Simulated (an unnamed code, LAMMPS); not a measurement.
# Amorphous Si0.7Ge0.3 (120 atoms): geometry optimisation

Aim: bring amorphous Si0.7Ge0.3 (120 atoms) to a nearby minimum of the energy and see what moves.

Program: the unnamed code. Level of theory: Kohn-Sham DFT, RPBE, PAW (set soft_2), plane waves. Results are calculated unless marked as measured.

## Step 1: Set-up

The cell holds 120 atoms: 84 Si and 36 Ge. Its edges and angles: a = 13.770 Å, b = 13.770 Å, c = 13.770 Å, α = 90.0°, β = 90.0°, γ = 90.0°. 120 atoms (84 Si, 36 Ge) placed at random at 3.16 g/cm³, melted at 3500 K for 10 ps at fixed volume with the Tersoff potential (Tersoff, Phys. Rev. B 39, 5566 (1989)). Quenched from 3500 K to 700 K at 10 K/ps and fixed volume, held 5 ps, then minimised at fixed cell.

Limits known from the start: The quench rate of 10 K/ps far exceeds what a furnace or splat quench reaches, so expect more defects and frozen-in strain than in a real sample. The starting topology of bonds comes from the classical model. The Brillouin zone is sampled at Γ only, in a cell whose shortest periodic width is 14 Å.

## Step 2: How the cell was made

A classical potential makes the cell.

This step: classical MD, Tersoff potential (Tersoff, Phys. Rev. B 39, 5566 (1989)) (LAMMPS 22 Jul 2025 - Update 4).

in.lmp

```
# melt-quench of Si84Ge36
units metal
atom_style atomic
boundary p p p
region box block 0 13.7704 0 13.7704 0 13.7704
create_box 2 box
mass 1 28.0850   # Si
mass 2 72.6300   # Ge
create_atoms 1 random 84 413304 NULL overlap 2.01 maxtry 2000
create_atoms 2 random 36 413311 NULL overlap 2.01 maxtry 2000
pair_style tersoff
pair_coeff * * SiCGe.tersoff Si(D) Ge
neigh_modify delay 0 every 1 check yes
thermo_style custom step time temp pe press density
thermo_modify norm yes
timestep 0.001
thermo 100
min_style cg
minimize 1e-4 1e-4 200 2000
reset_timestep 0
velocity all create 3500 413305 mom yes dist gaussian
fix lim all nve/limit 0.05
fix lan all langevin 3500 3500 0.1 413306 zero yes
thermo 500
run 1000 post no
unfix lim
unfix lan
thermo 1666
fix md all nvt temp 3500 3500 0.1
run 10000 post no
unfix md
thermo 28000
fix md all nvt temp 3500 700 0.1
run 280000 post no
unfix md
thermo 2500
fix md all nvt temp 700 700 0.1
run 5000 post no
unfix md
thermo 100
min_style cg
minimize 0 1e-3 2000 20000
write_dump all custom glass.dump id type xs ys zs modify sort id
```

On the command line:

```console
$ lmp -in in.lmp -log none -nocite
```

Numbers of over 12 decimals in the logs are rounded to 6 here.

The log of the run:

```text
LAMMPS (22 Jul 2025 - Update 4)
Created orthogonal box = (0 0 0) to (13.7704 13.7704 13.7704)
Created 84 atoms
Created 36 atoms
   Step          Time           Temp          PotEng         Press         Density
         0   0              0             -2.2179319      66762.082      3.1630019
        36   0.036          0             -3.4428148      18451.557      3.1630019
Minimization stats:
  Stopping criterion = energy tolerance
  Energy initial, next-to-last, final =
     -2.21793193602394  -3.44269067008989  -3.44281475390367
  Force two-norm initial, final = 89.920569 3.6033346
[... 33 lines left out ...]
    295000   295            686.77253     -4.0516522     -8690.7962      3.1630019
    296000   296            695.62403     -4.0315141     -8391.5612      3.1630019
   Step          Time           Temp          PotEng         Press         Density
    296000   296            695.62403     -4.0315141     -8391.5612      3.1630019
    296082   296.082        695.62403     -4.1322778     -12944.759      3.1630019
Minimization stats:
  Stopping criterion = force tolerance
  Energy initial, next-to-last, final =
     -4.03151407200836  -4.13227777928767  -4.13227777937904
  Force two-norm initial, final = 18.093076 0.00047857704
  Iterations, force evaluations = 82 283
```

## Step 3: Single point at the start

The forces at the start show how far the geometry lies from a minimum of this functional.

input.yaml

```yaml
crystal:
  lattice:
    - [13.7704, 0.0, 0.0]
    - [0.0, 13.7704, 0.0]
    - [0.0, 0.0, 13.7704]
  atoms:
    - { symbol: Si, position: [0.67576, 0.75986, 0.59101] }
    - { symbol: Si, position: [0.89891, 0.45568, 0.98957] }
    - { symbol: Si, position: [0.93853, 0.36116, 0.64762] }
    - { symbol: Si, position: [0.89165, 0.42953, 0.16419] }
    - { symbol: Si, position: [0.91131, 0.66103, 0.72598] }
    - { symbol: Si, position: [0.89242, 0.97637, 0.49783] }
    - { symbol: Si, position: [0.11113, 0.8167, 0.56214] }
    - { symbol: Si, position: [0.33663, 0.99012, 0.64322] }
    - { symbol: Si, position: [0.81891, 0.88286, 0.90369] }
    - { symbol: Si, position: [0.32969, 0.92294, 0.17006] }
    - { symbol: Si, position: [0.70796, 0.75038, 0.40929] }
    - { symbol: Si, position: [0.48698, 0.60474, 0.50151] }
    - { symbol: Si, position: [0.64286, 0.39713, 0.15041] }
    - { symbol: Si, position: [0.46674, 0.68764, 0.23697] }
    - { symbol: Si, position: [0.23796, 0.30405, 0.15488] }
    - { symbol: Si, position: [0.0899, 0.9269, 0.88137] }
    - { symbol: Si, position: [0.44512, 0.41405, 0.95217] }
    - { symbol: Si, position: [0.75101, 0.92253, 0.40814] }
    - { symbol: Si, position: [0.74882, 0.48944, 0.2454] }
    - { symbol: Si, position: [0.62447, 0.8916, 0.13603] }
    - { symbol: Si, position: [0.16365, 0.45559, 0.14714] }
    - { symbol: Si, position: [0.86388, 0.5252, 0.4668] }
    - { symbol: Si, position: [0.25293, 0.07427, 0.37358] }
    - { symbol: Si, position: [0.87723, 0.69049, 0.42007] }
    - { symbol: Si, position: [0.48788, 0.95391, 0.23059] }
    - { symbol: Si, position: [0.10549, 0.66086, 0.98015] }
    - { symbol: Si, position: [0.92174, 0.04885, 0.66098] }
    - { symbol: Si, position: [0.14674, 0.25338, 0.53451] }
    - { symbol: Si, position: [0.13176, 0.09132, 0.4886] }
    - { symbol: Si, position: [0.28804, 0.04811, 0.05819] }
    - { symbol: Si, position: [0.07977, 0.80599, 0.21171] }
    - { symbol: Si, position: [0.9093, 0.22459, 0.38101] }
    - { symbol: Si, position: [0.18835, 0.7102, 0.12176] }
    - { symbol: Si, position: [0.99689, 0.3207, 0.49116] }
    - { symbol: Si, position: [0.55445, 0.8428, 0.83472] }
    - { symbol: Si, position: [0.3293, 0.53454, 0.9103] }
    - { symbol: Si, position: [0.00943, 0.14665, 0.14058] }
    - { symbol: Si, position: [0.98635, 0.07442, 0.4007] }
    - { symbol: Si, position: [0.58951, 0.4605, 0.50962] }
    - { symbol: Si, position: [0.88864, 0.7181, 0.1552] }
    - { symbol: Si, position: [0.93072, 0.13191, 0.98276] }
    - { symbol: Si, position: [0.36658, 0.37093, 0.69213] }
    - { symbol: Si, position: [0.52512, 0.73838, 0.39349] }
    - { symbol: Si, position: [0.62123, 0.98639, 0.50148] }
    - { symbol: Si, position: [0.3316, 0.5382, 0.73481] }
    - { symbol: Si, position: [0.40388, 0.53118, 0.26831] }
    - { symbol: Si, position: [0.64109, 0.15917, 0.51585] }
    - { symbol: Si, position: [0.61134, 0.6395, 0.70011] }
    - { symbol: Si, position: [0.47124, 0.15369, 0.87745] }
    - { symbol: Si, position: [0.33492, 0.07725, 0.79686] }
    - { symbol: Si, position: [0.94646, 0.81596, 0.51728] }
    - { symbol: Si, position: [0.94944, 0.95728, 0.98288] }
    - { symbol: Si, position: [0.48312, 0.20535, 0.47755] }
    - { symbol: Si, position: [0.24581, 0.5813, 0.2232] }
    - { symbol: Si, position: [0.16893, 0.97206, 0.60615] }
    - { symbol: Si, position: [0.4121, 0.83024, 0.66728] }
    - { symbol: Si, position: [0.36318, 0.50641, 0.43289] }
    - { symbol: Si, position: [0.69643, 0.13551, 0.2408] }
    - { symbol: Si, position: [0.07865, 0.22421, 0.9338] }
    - { symbol: Si, position: [0.02009, 0.46827, 0.4144] }
    - { symbol: Si, position: [0.7459, 0.25504, 0.13312] }
    - { symbol: Si, position: [0.48468, 0.38813, 0.21546] }
    - { symbol: Si, position: [0.02439, 0.49456, 0.24274] }
    - { symbol: Si, position: [0.7671, 0.20289, 0.97044] }
    - { symbol: Si, position: [0.81876, 0.94206, 0.74389] }
    - { symbol: Si, position: [0.17028, 0.50223, 0.97985] }
    - { symbol: Si, position: [0.39314, 0.3218, 0.08515] }
    - { symbol: Si, position: [0.35346, 0.75769, 0.11983] }
    - { symbol: Si, position: [0.64817, 0.3442, 0.76278] }
    - { symbol: Si, position: [0.03214, 0.01475, 0.24868] }
    - { symbol: Si, position: [0.83138, 0.71212, 0.87387] }
    - { symbol: Si, position: [0.58171, 0.89806, 0.65791] }
    - { symbol: Si, position: [0.49099, 0.92787, 0.40166] }
    - { symbol: Si, position: [0.65732, 0.70018, 0.85271] }
    - { symbol: Si, position: [0.16642, 0.17455, 0.0755] }
    - { symbol: Si, position: [0.4427, 0.65189, 0.66244] }
    - { symbol: Si, position: [0.90458, 0.26356, 0.21048] }
    - { symbol: Si, position: [0.60582, 0.46229, 0.99678] }
    [... 36 atom lines left out ...]
    - { symbol: Ge, position: [0.19526, 0.9256, 0.28879] }
    - { symbol: Ge, position: [0.65395, 0.92484, 0.96138] }
    - { symbol: Ge, position: [0.74326, 0.66448, 0.242] }
    - { symbol: Ge, position: [0.57538, 0.63558, 0.98924] }
    - { symbol: Ge, position: [0.84902, 0.51274, 0.63977] }
    - { symbol: Ge, position: [0.08801, 0.70175, 0.69892] }
kpoints:
  mp_grid: { grid: [1, 1, 1] }
hamiltonian:
  xc: rpbe
scf:
  occupations: { method: gaussian, width: 0.025 }
output:
  forces: true
```

On the command line:

```console
$ dft run input.yaml --threads 4 --pin off --max-ram 8192MiB --backend cpu --events-out ev --progress --plain --runs-dir out
```

The log of the run:

```text
Engine: dft, aarch64-unknown-linux-gnu
Pseudopotentials: kind: paw
Pseudopotential: Si, paw, valence charge 4, recommended cutoff 420 eV (normal), Si.paw
Pseudopotential: Ge, paw, valence charge 14, recommended cutoff 420 eV (normal), Ge.paw
[... 5 lines on functional and potentials left out ...]
Crystal: 120 atoms, lattice volume = 2611.197 Å³
Basis set: ecut = 420 eV, 50883 PW (Γ), exchange–correlation on 192×192×192 points (8 copies of the dense FFT grid, shifted against one another)
Bands: 540, of which v1, the nominal top of the filled ones, is band 420 counted from 1 (419 counted from 0)
Symmetry: 1 space group operations
Space group: P1 (ITA 1), of the structure as read, at distance tolerance 1.4e-4 Å
k-points: 1
[... 7 lines on functional and potentials left out ...]
Initial density: superposition of atomic densities (neutral atoms: chi_scale 0, normalization atom), corrected by the library's trained network
Initial wavefunctions: pseudopotential atomic-orbital guess
Functional: x = rpbe, c = pbe(β = 0.066725)
SCF iter   1: F=—  HF=-208464.315258 eV  |F-HF|=—  |Δ(HF+E_count)|=         —  Δρ=3.90e-3  dr2=1.26e0  ethr=1.77e-3  ⟨swp⟩=6.0  Hψ=2174  notcnv=0  defer=30
preconditioner: auto → LDOS  [insulator: Δε(μ)=0.048 eV  Ē_g=7.610 eV  σ=0.025 eV  W_gap=0.82  n_scr=484 (ndim 8)  ℏωp=15.9 eV  f_vac=0.012  D(μ)=36.50/eV (n_scr^D=178)  ε∞_Penn≈5.4  β→1.0]
SCF iter   2: F=—  HF=-208464.283422 eV  |F-HF|=—  |Δ(HF+E_count)|=   3.18e-2  Δρ=2.36e-3  dr2=6.61e-1  ethr=1.50e-4  ⟨swp⟩=3.0  Hψ=1049  notcnv=0  defer=113
SCF iter   3: F=—  HF=-208464.202431 eV  |F-HF|=—  |Δ(HF+E_count)|=   8.10e-2  Δρ=8.17e-4  dr2=7.80e-2  ethr=7.87e-5  ⟨swp⟩=3.0  Hψ=854  notcnv=0  defer=59
automatic band count: iteration 3 solves 486 bands in place of 540: the levels show a gap, and the empty bands left out lie too high to hold charge; the band table lists the bands solved (type scf.n_extra_bands for more)
SCF iter   4: F=—  HF=-208464.196476 eV  |F-HF|=—  |Δ(HF+E_count)|=   5.96e-3  Δρ=3.18e-4  dr2=9.79e-3  ethr=9.29e-6  ⟨swp⟩=2.0  Hψ=561  notcnv=0  defer=59
SCF iter   5: F=—  HF=-208464.196101 eV  |F-HF|=—  |Δ(HF+E_count)|=   3.75e-4  Δρ=1.54e-4  dr2=2.00e-3  ethr=1.17e-6  ⟨swp⟩=2.0  Hψ=598  notcnv=0  defer=59
SCF iter   6: F=—  HF=-208464.195964 eV  |F-HF|=—  |Δ(HF+E_count)|=   1.37e-4  Δρ=7.54e-5  dr2=5.39e-4  ethr=2.39e-7  ⟨swp⟩=2.0  Hψ=707  notcnv=0  defer=59
SCF iter   7: F=—  HF=-208464.195902 eV  |F-HF|=—  |Δ(HF+E_count)|=   6.17e-5  Δρ=3.62e-5  dr2=1.06e-4  ethr=6.42e-8  ⟨swp⟩=2.0  Hψ=589  notcnv=0  defer=59
SCF iter   8: F=—  HF=-208464.195906 eV  |F-HF|=—  |Δ(HF+E_count)|=   4.28e-6  Δρ=1.48e-5  dr2=1.68e-5  ethr=1.26e-8  ⟨swp⟩=2.0  Hψ=614  notcnv=0  defer=59
SCF iter   9: F=—  HF=-208464.196212 eV  |F-HF|=—  |Δ(HF+E_count)|=   3.06e-4  Δρ=6.98e-6  dr2=3.33e-6  ethr=2.00e-9  ⟨swp⟩=3.0  Hψ=739  notcnv=0  defer=59
SCF iter  10: F=—  HF=-208464.196212 eV  |F-HF|=—  |Δ(HF+E_count)|=   4.60e-8  Δρ=2.78e-6  dr2=6.87e-7  ethr=3.97e-10  ⟨swp⟩=2.0  Hψ=712  notcnv=0  defer=59
SCF iter  11: F=—  HF=-208464.196212 eV  |F-HF|=—  |Δ(HF+E_count)|=   1.59e-8  Δρ=1.35e-6  dr2=1.50e-7  ethr=8.18e-11  ⟨swp⟩=2.0  Hψ=712  notcnv=0  defer=59
SCF iter  12: F=-208464.196212 eV  HF=-208464.196212 eV  |F-HF|=3.15e-8  |Δ(HF+E_count)|=   3.35e-9  Δρ=7.36e-7  dr2=4.48e-8  ethr=1.19e-11  ⟨swp⟩=4.0  Hψ=1274  notcnv=0
SCF 1 converged in 12 iterations: F = -208464.196212 eV  dr2 = 4.48e-8
  greatest PAW one-centre occupation: 0.998 electrons in one spin orbital (limit 2), on the Ge atom at site 108 (counted from 0), in its partial waves of l = 2
SCF converged after 12 iterations
Free energy (F): -208464.196212 eV
Harris-Foulkes:  -208464.196212 eV  (|F-HF|=3.15e-8)
Internal energy: -208464.182230 eV  (E = F + TS)
E sigma→0 (E₀):  -208464.189221 eV
Entropy (-TS):   -0.013982 eV (-0.117 meV/atom)
Fermi energy:    6.779609 eV
--- Per-component energies (eV) ---
  E_band       = -5677.006293
  E_kinetic    = 7317.778052
  E_local      = -114872.318164  (includes V_loc(G=0)·N_el)
  E_nonlocal   = 17153.140618
  E_hartree    = 51137.480994
  E_xc         = -7331.993882
  E_vxc        = -6190.660054  (∫ρ·V_xc dr)
  E_paw        = -116205.034480  (= ΣΔE_a)
  E_vpaw       = -11359.922459  (= ΣTr[D̂ρ^β])
  E_aug_tail   = 0.012062  (compensation charges beyond the density's cutoff)
  E_ewald      = -45654.684211
  E_core_change = -8.563220  (= ΣΔE_core)
  E_smearing   = -0.013982  (= −TS)
  E_closure    = -0.000000  (closes the sum)
  Σ components = -208464.196212   (vs F -208464.196212, Δ=0.00e0)
--- Forces (eV/Å), atoms counted from 1 ---
  atom   1  Si    -0.16600359    -0.06417412    -0.08994259
  atom   2  Si     0.05146835     0.12012763    -0.23847074
  atom   3  Si    -0.08628617    -0.08917506     0.09417669
  atom   4  Si    -0.03360025    -0.25264738     0.23780586
  atom   5  Si     0.02276995     0.11515645     0.00899400
  atom   6  Si    -0.22260110    -0.57088453    -0.33568403
  atom   7  Si    -0.13251357    -0.03058335     0.10920949
  atom   8  Si    -0.09790525    -0.15039866     0.05695897
  atom   9  Si     0.28943649    -0.14812506    -0.14239920
  atom  10  Si     0.06114482    -0.14426564    -0.02702916
  atom  11  Si     0.58887080     0.31609523     0.15969271
  atom  12  Si     0.08406869     0.07480541    -0.06862913
  atom  13  Si    -0.23103832     0.32858530     0.06259184
  atom  14  Si    -0.30555507     0.28133779     0.44466256
[...]
atom 119  Ge     0.16463825     0.12089980     0.26888156
  atom 120  Ge    -0.29989120     0.13730903    -0.19646165
  max |Σ_I F_I| component: 5.16e-5 eV/Å
```

The job ended after 40 s (4 threads of Arm Neoverse V2, shared host; peak memory 3.6 GiB).

The run gave:

| Item | Value |
| --- | --- |
| free energy | -208464.1962 eV |
| free energy per atom | -1737.2016 eV/atom |
| SCF cycles | 12 |
| r.m.s. force component | 0.2148 eV/Å |
| longest force | 0.8077 eV/Å |
| Fermi energy | 6.78 eV |

The r.m.s. force component of 0.21 eV/Å sets the starting point.

Neighbours are counted within 2.83 Å (Si-Si), 2.93 Å (Si-Ge), 2.98 Å (Ge-Ge).

Length of the force by element and coordination:

```csv
element,coordination,atoms,mean length of the force (eV/Å),spread,least,most
Ge,all,36,0.320,0.142,0.094,0.650
Ge,3,1,0.445,0,0.445,0.445
Ge,4,29,0.318,0.146,0.094,0.650
Ge,5,6,0.305,0.125,0.162,0.523
Si,all,84,0.344,0.165,0.0833,0.808
Si,4,77,0.334,0.159,0.0833,0.808
Si,5,7,0.446,0.192,0.155,0.687
```

## Step 4: Relaxation

With the cell held, the atoms are moved downhill towards a nearby minimum.

input.yaml: that of step 3 with these lines changed.

```diff
@@ -15 +15,4 @@
   forces: true
+relax:
+  f_tol: 0.05
+  max_steps: 120
```

The log of the run:

```text
[...]
Crystal: 120 atoms, lattice volume = 2611.197 Å³
Basis set: ecut = 420 eV, 50883 PW (Γ), exchange–correlation on 192×192×192 points (8 copies of the dense FFT grid, shifted against one another)
Bands: 540, of which v1, the nominal top of the filled ones, is band 420 counted from 1 (419 counted from 0)
Symmetry: 1 space group operations
[...]
k-points: 1
[...]
SCF iter   1: F=—  HF=-208464.315256 eV  |F-HF|=—  |Δ(HF+E_count)|=         —  Δρ=3.90e-3  dr2=1.26e0  ethr=1.77e-3  ⟨swp⟩=6.0  Hψ=2174  notcnv=0  defer=30
[...]
SCF iter   8: F=-208464.196201 eV  HF=-208464.196213 eV  |F-HF|=1.20e-5  |Δ(HF+E_count)|=   6.27e-6  Δρ=1.50e-5  dr2=1.76e-5  ethr=7.44e-9  ⟨swp⟩=2.0  Hψ=1573  notcnv=0
SCF 1 converged in 8 iterations: F = -208464.196201 eV  dr2 = 1.76e-5
[...]
relax step   1: F+E_penalty+E_count = -208464.19620063 eV  Δ(F+E_penalty+E_count) = +0.000e0 eV  max|allowed force component| = 7.095e-1 eV/Å  Δτ_max = 0.0000 Å  (8 SCF iters, dr2 threshold 6.25e-5 eV, accepted)
[...]
relax step   2: F+E_penalty+E_count = -208465.60508003 eV  Δ(F+E_penalty+E_count) = -1.409e0 eV  max|allowed force component| = 4.776e-1 eV/Å  Δτ_max = 0.1943 Å  (7 SCF iters, dr2 threshold 3.15e-5 eV, accepted)
[...]
relax step   3: F+E_penalty+E_count = -208465.97944376 eV  Δ(F+E_penalty+E_count) = -3.744e-1 eV  max|allowed force component| = 4.187e-1 eV/Å  Δτ_max = 0.1914 Å  (7 SCF iters, dr2 threshold 1.43e-5 eV, accepted)
relax step   4: F+E_penalty+E_count = -208466.12401837 eV  Δ(F+E_penalty+E_count) = -1.446e-1 eV  max|allowed force component| = 2.107e-1 eV/Å  Δτ_max = 0.2000 Å  (6 SCF iters, dr2 threshold 7.94e-5 eV, accepted)
relax step   5: F+E_penalty+E_count = -208466.19059521 eV  Δ(F+E_penalty+E_count) = -6.658e-2 eV  max|allowed force component| = 3.283e-1 eV/Å  Δτ_max = 0.1964 Å  (8 SCF iters, dr2 threshold 1.12e-5 eV, accepted)
relax step   6: F+E_penalty+E_count = -208466.12231576 eV  Δ(F+E_penalty+E_count) = +6.828e-2 eV  max|allowed force component| = 4.848e-1 eV/Å  Δτ_max = 0.2000 Å  (8 SCF iters, dr2 threshold 2.73e-5 eV, rejected (line search))
relax step   7: F+E_penalty+E_count = -208466.27009189 eV  Δ(F+E_penalty+E_count) = -7.950e-2 eV  max|allowed force component| = 5.312e-2 eV/Å  Δτ_max = 0.0964 Å  (11 SCF iters, accepted)
relax step   8: F+E_penalty+E_count = -208466.28130350 eV  Δ(F+E_penalty+E_count) = -1.121e-2 eV  max|allowed force component| = 7.062e-2 eV/Å  Δτ_max = 0.0602 Å  (10 SCF iters, accepted)
[...]
relax step   9: F+E_penalty+E_count = -208466.28956202 eV  Δ(F+E_penalty+E_count) = -8.259e-3 eV  max|allowed force component| = 4.939e-2 eV/Å  Δτ_max = 0.0197 Å  (9 SCF iters, accepted)
SCF converged after 9 iterations
Free energy (F): -208466.289562 eV
[...]
Internal energy: -208466.289463 eV  (E = F + TS)
E sigma→0 (E₀):  -208466.289513 eV
Entropy (-TS):   -0.000099 eV (-0.001 meV/atom)
Fermi energy:    6.672585 eV
[...]
--- Forces (eV/Å), atoms counted from 1 ---
  atom   1  Si     0.01397752    -0.00456479     0.00597304
  atom   2  Si    -0.00012776    -0.00018959    -0.00030752
  atom   3  Si    -0.00595197     0.00451013    -0.00579910
  atom   4  Si     0.00055034    -0.00239389    -0.00154826
  atom   5  Si    -0.00381767     0.00125823    -0.00256370
  atom   6  Si     0.00094291    -0.00113010     0.00226697
  atom   7  Si     0.00444203     0.01007883     0.00649832
  atom   8  Si     0.00189298     0.00043925    -0.00225005
  atom   9  Si     0.00372189     0.00218327    -0.00318414
  atom  10  Si     0.00105797     0.00130447    -0.00412420
  atom  11  Si    -0.00305809     0.00409580    -0.00081166
  atom  12  Si    -0.00046391     0.01055642     0.01248187
  atom  13  Si    -0.00297606     0.00328693     0.00147485
  atom  14  Si     0.00775094     0.00577786     0.00485415
[...]
atom 119  Ge     0.00819507     0.00144180     0.00275212
  atom 120  Ge    -0.00028375    -0.00189455    -0.00326229
  max |Σ_I F_I| component: 2.14e-5 eV/Å
--- Relaxed structure (9 steps of the walk, 8 accepted, 0 SCFs on fresh bases) ---
  F+E_penalty+E_count = -208466.28956202 eV   max|allowed force component| = 4.939e-2 eV/Å
  atoms:
    - { symbol: Si, position: [0.676621, 0.751710, 0.584765] }
    - { symbol: Si, position: [0.899990, 0.451361, 0.983651] }
    - { symbol: Si, position: [0.927323, 0.347436, 0.651915] }
    - { symbol: Si, position: [0.893540, 0.430086, 0.160179] }
[...]
- { symbol: Ge, position: [0.083112, 0.694871, 0.695269] }
```

Elapsed: 4.4 min, on 4 threads; peak memory 3.6 GiB.

Relaxation path:

```csv
step,energy less that of the first step (eV),largest force component (eV/Å)
1,0.0000,0.7095
2,-1.4089,0.4776
3,-1.7832,0.4187
4,-1.9278,0.2107
5,-1.9944,0.3283
6,-1.9261,0.4848
7,-2.0739,0.0531
8,-2.0851,0.0706
9,-2.0934,0.0494
```

Relaxation step 6 was tried and not accepted.

The atoms that moved most (Å):

```csv
atom,dx,dy,dz,length
Ge107,-0.005,-0.092,0.629,0.636
Si35,0.223,0.187,0.177,0.341
Si39,-0.044,0.217,-0.249,0.333
Si84,-0.232,0.181,-0.152,0.331
Si72,0.013,-0.074,-0.316,0.325
Si12,0.038,0.316,-0.053,0.323
Ge116,0.129,0.061,0.275,0.310
Si43,0.105,0.223,-0.135,0.281
```

The relaxation changed the energy by -17.4 meV/atom, and atoms moved by 0.17 Å r.m.s., 0.64 Å at most.

(Part 1 of 2 ends here.)

[Logs are printed without paths, hosts, clocks, repeated set-up lines and the standing remarks that a program may print on its own settings, such as how far it seeks lower states.]

[Hosts, paths, dates, database ids (printed as entryN), source tags and the programs' standing remarks are cut or masked in the printed files.]
